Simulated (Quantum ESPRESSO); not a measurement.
# AlCr2: which magnetic order is lowest, part 2 of 2

Wanted: the moments of AlCr2 and the energy of each order that was tried.

Quantum ESPRESSO 7.5; PBE; plane waves with GBRV 1.5 PBE potentials, no spin-orbit coupling.

So far: Set-up; Start 1: ferro ++; Run 2 (antiferro +−); Run 3 (antiferro q=(0,1/2,0) +−−+).

### Step 5. Run 4, typed as antiferro q=(0,1/2,0) +−+−

The cell is doubled to 6 atoms to hold this order.

File pw.in:

```
&CONTROL
  calculation = 'scf'
  prefix = 'pwscf'
  outdir = './tmp'
  pseudo_dir = './pseudo'
  disk_io = 'nowf'
/
&SYSTEM
  ibrav = 0
  celldm(1) = 8
  nat = 6
  ntyp = 3
  ecutwfc = 40
  ecutrho = 280
  nbnd = 42
  occupations = 'smearing'
  smearing = 'fd'
  degauss = 0.00367493
  nspin = 2
  starting_magnetization(1) = 0
  starting_magnetization(2) = 0.1786
  starting_magnetization(3) = -0.1786
/
&ELECTRONS
  conv_thr = 1.2d-08
  electron_maxstep = 150
  mixing_beta = 0.3
/
ATOMIC_SPECIES
Al     26.9815 al_pbe_v1.uspp.F.UPF
Cr1    51.9961 cr_pbe_v1.5.uspp.F.UPF
Cr2    51.9961 cr_pbe_v1.5.uspp.F.UPF
CELL_PARAMETERS alat
  -0.3461481422970    0.3461481422970    1.0187613359333
   0.6922962845941   -0.6922962845941    2.0375226718666
   0.3461481422970    0.3461481422970   -1.0187613359333
ATOMIC_POSITIONS crystal
Al      0.0000000000    0.0000000000    0.0000000000
Al      0.0000000000    0.5000000000    0.0000000000
Cr1     0.3154927300    0.1577463650    0.0000000000
Cr2     0.3154927300    0.6577463650    0.0000000000
Cr1     0.6845072700    0.3422536350    0.0000000000
Cr2     0.6845072700    0.8422536350    0.0000000000
K_POINTS automatic
14 7 14 0 0 0
```

Launch:

```console
> OMP_NUM_THREADS=1 mpirun -n 4 pw.x -nk 4 -in pw.in > pw.out
```

Output:

```text
     [... lines left out ...]
Program PWSCF v.7.5 starts
     [... lines left out ...]
     number of atoms/cell      =            6
     [... lines left out ...]
     number of electrons       =        62.00
     number of Kohn-Sham states=           42
     kinetic-energy cutoff     =      40.0000  Ry
     charge density cutoff     =     280.0000  Ry
     scf convergence threshold =      1.2E-08
     [... lines left out ...]
      4 Sym. Ops., with inversion, found ( 2 have fractional translation)
     [... lines left out ...]
     number of k points=   372  Fermi-Dirac smearing, width (Ry)=  0.0037
     [... lines left out ...]
     iteration # 19     ecut=    40.00 Ry     beta= 0.30
     [... lines left out ...]
     Magnetic moment per site  (integrated on atomic sphere of radius R)
     atom   1 (R=0.255)  charge=  1.5085  magn=  0.0000
     atom   2 (R=0.255)  charge=  1.5085  magn=  0.0000
     atom   3 (R=0.230)  charge= 11.9944  magn= -0.0003
     atom   4 (R=0.230)  charge= 11.9944  magn= -0.0001
     atom   5 (R=0.230)  charge= 11.9944  magn= -0.0003
     atom   6 (R=0.230)  charge= 11.9944  magn= -0.0001
     [... lines left out ...]
     the Fermi energy is    15.4499 ev
!    total energy              =    -715.44296937 Ry
     estimated scf accuracy    <          3.0E-09 Ry
     smearing contrib. (-TS)   =      -0.00329687 Ry
     [... lines left out ...]
     total magnetization       =    -0.00 Bohr mag/cell
     absolute magnetization    =     0.00 Bohr mag/cell
     convergence has been achieved in  19 iterations
```

Run time: 17 min. Hardware: 4 MPI ranks of Arm Neoverse V2, shared host; peak memory 1.5 GiB; 67 min of CPU time.

This step gave:

| Quantity | Value |
| --- | --- |
| smearing term TS | 0.04486 eV |
| magnetization | 0 μB |
| absolute magnetization | 0 μB |
| final state | non-magnetic |
| largest moment | 0 μB |

### Step 6. Start 5: antiferro q=(1/2,1/2,1/2) +−−+

This order needs a doubled cell of 6 atoms.

File pw.in:

```
&CONTROL
  calculation = 'scf'
  prefix = 'pwscf'
  outdir = './tmp'
  pseudo_dir = './pseudo'
  disk_io = 'nowf'
/
&SYSTEM
  ibrav = 0
  celldm(1) = 8
  nat = 6
  ntyp = 3
  ecutwfc = 40
  ecutrho = 280
  nbnd = 42
  occupations = 'smearing'
  smearing = 'fd'
  degauss = 0.00367493
  nspin = 2
  starting_magnetization(1) = 0
  starting_magnetization(2) = 0.1786
  starting_magnetization(3) = -0.1786
/
&ELECTRONS
  conv_thr = 1.2d-08
  electron_maxstep = 150
  mixing_beta = 0.3
/
ATOMIC_SPECIES
Al     26.9815 al_pbe_v1.uspp.F.UPF
Cr1    51.9961 cr_pbe_v1.5.uspp.F.UPF
Cr2    51.9961 cr_pbe_v1.5.uspp.F.UPF
CELL_PARAMETERS alat
  -0.6922962845941    0.6922962845941    2.0375226718666
   0.0000000000000    0.0000000000000    2.0375226718666
   0.0000000000000    0.6922962845941    0.0000000000000
ATOMIC_POSITIONS crystal
Al      0.0000000000    0.0000000000    0.0000000000
Al      0.5000000000    0.0000000000    0.0000000000
Cr1     0.0000000000    0.3154927300    0.0000000000
Cr2     0.5000000000    0.3154927300    0.0000000000
Cr2     0.0000000000    0.6845072700    0.0000000000
Cr1     0.5000000000    0.6845072700    0.0000000000
K_POINTS automatic
7 14 14 0 0 0
```

Output:

```text
     [... lines left out ...]
Program PWSCF v.7.5 starts
     [... lines left out ...]
     number of atoms/cell      =            6
     [... lines left out ...]
     number of electrons       =        62.00
     number of Kohn-Sham states=           42
     kinetic-energy cutoff     =      40.0000  Ry
     charge density cutoff     =     280.0000  Ry
     scf convergence threshold =      1.2E-08
     [... lines left out ...]
     16 Sym. Ops., with inversion, found ( 8 have fractional translation)
     [... lines left out ...]
     number of k points=   144  Fermi-Dirac smearing, width (Ry)=  0.0037
     [... lines left out ...]
     iteration # 18     ecut=    40.00 Ry     beta= 0.30
     [... lines left out ...]
     Magnetic moment per site  (integrated on atomic sphere of radius R)
     atom   1 (R=0.255)  charge=  1.5084  magn=  0.0000
     atom   2 (R=0.255)  charge=  1.5084  magn=  0.0000
     atom   3 (R=0.230)  charge= 11.9948  magn= -0.0004
     atom   4 (R=0.230)  charge= 11.9948  magn= -0.0002
     atom   5 (R=0.230)  charge= 11.9948  magn= -0.0002
     atom   6 (R=0.230)  charge= 11.9948  magn= -0.0004
     [... lines left out ...]
     the Fermi energy is    15.4499 ev
!    total energy              =    -715.44296888 Ry
     estimated scf accuracy    <          9.4E-09 Ry
     smearing contrib. (-TS)   =      -0.00329687 Ry
     [... lines left out ...]
     total magnetization       =    -0.00 Bohr mag/cell
     absolute magnetization    =     0.00 Bohr mag/cell
     convergence has been achieved in  18 iterations
```

The job ended after 6.4 min (4 MPI ranks; peak memory 0.98 GiB).

This step gave:

```
smearing term TS       : 0.04486 eV
magnetization          : 0 μB
absolute magnetization : 0 μB
final state            : non-magnetic
largest moment         : 0 μB
```

### Step 7. Run 6 (antiferro q=(0,0,1/2) +−−+)

The cell is doubled to 6 atoms to hold this order.

File pw.in:

```
&CONTROL
  calculation = 'scf'
  prefix = 'pwscf'
  outdir = './tmp'
  pseudo_dir = './pseudo'
  disk_io = 'nowf'
/
&SYSTEM
  ibrav = 0
  celldm(1) = 8
  nat = 6
  ntyp = 3
  ecutwfc = 40
  ecutrho = 280
  nbnd = 42
  occupations = 'smearing'
  smearing = 'fd'
  degauss = 0.00367493
  nspin = 2
  starting_magnetization(1) = 0
  starting_magnetization(2) = 0.1786
  starting_magnetization(3) = -0.1786
/
&ELECTRONS
  conv_thr = 1.2d-08
  electron_maxstep = 150
  mixing_beta = 0.3
/
ATOMIC_SPECIES
Al     26.9815 al_pbe_v1.uspp.F.UPF
Cr1    51.9961 cr_pbe_v1.5.uspp.F.UPF
Cr2    51.9961 cr_pbe_v1.5.uspp.F.UPF
CELL_PARAMETERS alat
  -0.3461481422970    0.3461481422970    1.0187613359333
   0.3461481422970   -0.3461481422970    1.0187613359333
   0.6922962845941    0.6922962845941   -2.0375226718666
ATOMIC_POSITIONS crystal
Al      0.0000000000    0.0000000000    0.0000000000
Al      0.0000000000    0.0000000000    0.5000000000
Cr1     0.3154927300    0.3154927300    0.0000000000
Cr2     0.3154927300    0.3154927300    0.5000000000
Cr2     0.6845072700    0.6845072700    0.0000000000
Cr1     0.6845072700    0.6845072700    0.5000000000
K_POINTS automatic
14 14 7 0 0 0
```

Output:

```text
     [... lines left out ...]
Program PWSCF v.7.5 starts
     [... lines left out ...]
     number of atoms/cell      =            6
     [... lines left out ...]
     number of electrons       =        62.00
     number of Kohn-Sham states=           42
     kinetic-energy cutoff     =      40.0000  Ry
     charge density cutoff     =     280.0000  Ry
     scf convergence threshold =      1.2E-08
     [... lines left out ...]
      8 Sym. Ops., with inversion, found ( 4 have fractional translation)
     [... lines left out ...]
     number of k points=   228  Fermi-Dirac smearing, width (Ry)=  0.0037
     [... lines left out ...]
     iteration # 20     ecut=    40.00 Ry     beta= 0.30
     [... lines left out ...]
     Magnetic moment per site  (integrated on atomic sphere of radius R)
     atom   1 (R=0.255)  charge=  1.5085  magn=  0.0000
     atom   2 (R=0.255)  charge=  1.5085  magn=  0.0000
     atom   3 (R=0.230)  charge= 11.9944  magn= -0.0001
     atom   4 (R=0.230)  charge= 11.9944  magn= -0.0002
     atom   5 (R=0.230)  charge= 11.9944  magn= -0.0002
     atom   6 (R=0.230)  charge= 11.9944  magn= -0.0001
     [... lines left out ...]
     the Fermi energy is    15.4499 ev
!    total energy              =    -715.44296937 Ry
     estimated scf accuracy    <          6.6E-09 Ry
     smearing contrib. (-TS)   =      -0.00329689 Ry
     [... lines left out ...]
     total magnetization       =    -0.00 Bohr mag/cell
     absolute magnetization    =     0.00 Bohr mag/cell
     convergence has been achieved in  20 iterations
```

The job ended after 11 min (4 MPI ranks; peak memory 1.1 GiB; 44 min of CPU time).

Numbers from this step:

| Quantity | Value |
| --- | --- |
| smearing term TS | 0.04486 eV |
| magnetization | 0 μB |
| absolute magnetization | 0 μB |
| final state | non-magnetic |
| largest moment | 0 μB |

### Step 8. Run 7 (no spin polarisation)

File pw.in:

```
&CONTROL
  calculation = 'scf'
  prefix = 'pwscf'
  outdir = './tmp'
  pseudo_dir = './pseudo'
  disk_io = 'nowf'
/
&SYSTEM
  ibrav = 0
  celldm(1) = 8
  nat = 3
  ntyp = 2
  ecutwfc = 40
  ecutrho = 280
  nbnd = 23
  occupations = 'smearing'
  smearing = 'fd'
  degauss = 0.00367493
/
&ELECTRONS
  conv_thr = 6d-09
  electron_maxstep = 150
  mixing_beta = 0.3
/
ATOMIC_SPECIES
Al     26.9815 al_pbe_v1.uspp.F.UPF
Cr     51.9961 cr_pbe_v1.5.uspp.F.UPF
CELL_PARAMETERS alat
  -0.3461481422970    0.3461481422970    1.0187613359333
   0.3461481422970   -0.3461481422970    1.0187613359333
   0.3461481422970    0.3461481422970   -1.0187613359333
ATOMIC_POSITIONS crystal
Al      0.0000000000    0.0000000000    0.0000000000
Cr      0.3154927300    0.3154927300    0.0000000000
Cr      0.6845072700    0.6845072700    0.0000000000
K_POINTS automatic
14 14 14 0 0 0
```

Output:

```text
     [... lines left out ...]
Program PWSCF v.7.5 starts
     [... lines left out ...]
     number of atoms/cell      =            3
     [... lines left out ...]
     number of electrons       =        31.00
     number of Kohn-Sham states=           23
     kinetic-energy cutoff     =      40.0000  Ry
     charge density cutoff     =     280.0000  Ry
     scf convergence threshold =      6.0E-09
     [... lines left out ...]
     16 Sym. Ops., with inversion, found
     [... lines left out ...]
     number of k points=   244  Fermi-Dirac smearing, width (Ry)=  0.0037
     [... lines left out ...]
     iteration # 12     ecut=    40.00 Ry     beta= 0.30
     [... lines left out ...]
     the Fermi energy is    15.4500 ev
!    total energy              =    -357.72148772 Ry
     estimated scf accuracy    <          5.0E-10 Ry
     smearing contrib. (-TS)   =      -0.00164844 Ry
     [... lines left out ...]
     convergence has been achieved in  12 iterations
```

Elapsed: 53 s, on 4 MPI ranks; peak memory 0.39 GiB.

This step gave:

```yaml
smearing_term_ts: 0.02243 eV
final_state: non-magnetic (no spin polarisation)
```

### Step 9. Energies of the orders

An order is kept where moments of 0.15 μB or more survive with the typed signs; meshes match where a doubled cell samples the same k points as the first cell.

Orders:

```tsv
start	final state	typed order kept	energy over the lowest (meV a seeded atom)	largest site moment (μB)	net moment (μB a cell of the first run)	mesh matched	CPU time (s)
ferro ++	non-magnetic	no	0.02063	0	0	yes	582.4
antiferro +-	non-magnetic	no	0.02064	0	0	yes	740.4
antiferro q=(0,1/2,0) +--+	non-magnetic	no	0.02065	5.22e-4	0	yes	4074
antiferro q=(0,1/2,0) +-+-	non-magnetic	no	0.02064	0	0	yes	4010
antiferro q=(1/2,1/2,1/2) +--+	non-magnetic	no	0.02231	0	5.43e-4	yes	1546
antiferro q=(0,0,1/2) +--+	non-magnetic	no	0.02063	0	0	yes	2668
no spin polarisation	non-magnetic	-	0	0	0	yes	211.8
```

### Step 10. Summary of results

| Property | Result |
| --- | --- |
| lowest state found | non-magnetic (from ferro ++, antiferro +-, antiferro q=(0,1/2,0) +--+, antiferro q=(0,1/2,0) +-+-, antiferro q=(1/2,1/2,1/2) +--+, antiferro q=(0,0,1/2) +--+ and no spin polarisation) |
| largest site moment | 0 μB |

What this shows: The lowest state carries no moment, and no start kept one. Only these 7 starts were compared; other wavevectors, canted and longer-period orders were not.

[Logs and program files are shortened in this print: banners, set-up blocks, solver, clock and traceback lines can be left out without a mark of their own.]

[Logs are printed without paths, hosts, clocks, repeated set-up lines and the standing remarks that a program may print on its own settings, such as how far it seeks lower states.]

[Hosts, paths, dates, database ids (printed as entryN), source tags and the programs' standing remarks are cut or masked in the printed files.]

[Where a cell is said to come from a database of computed structures, the database is the Materials Project.]
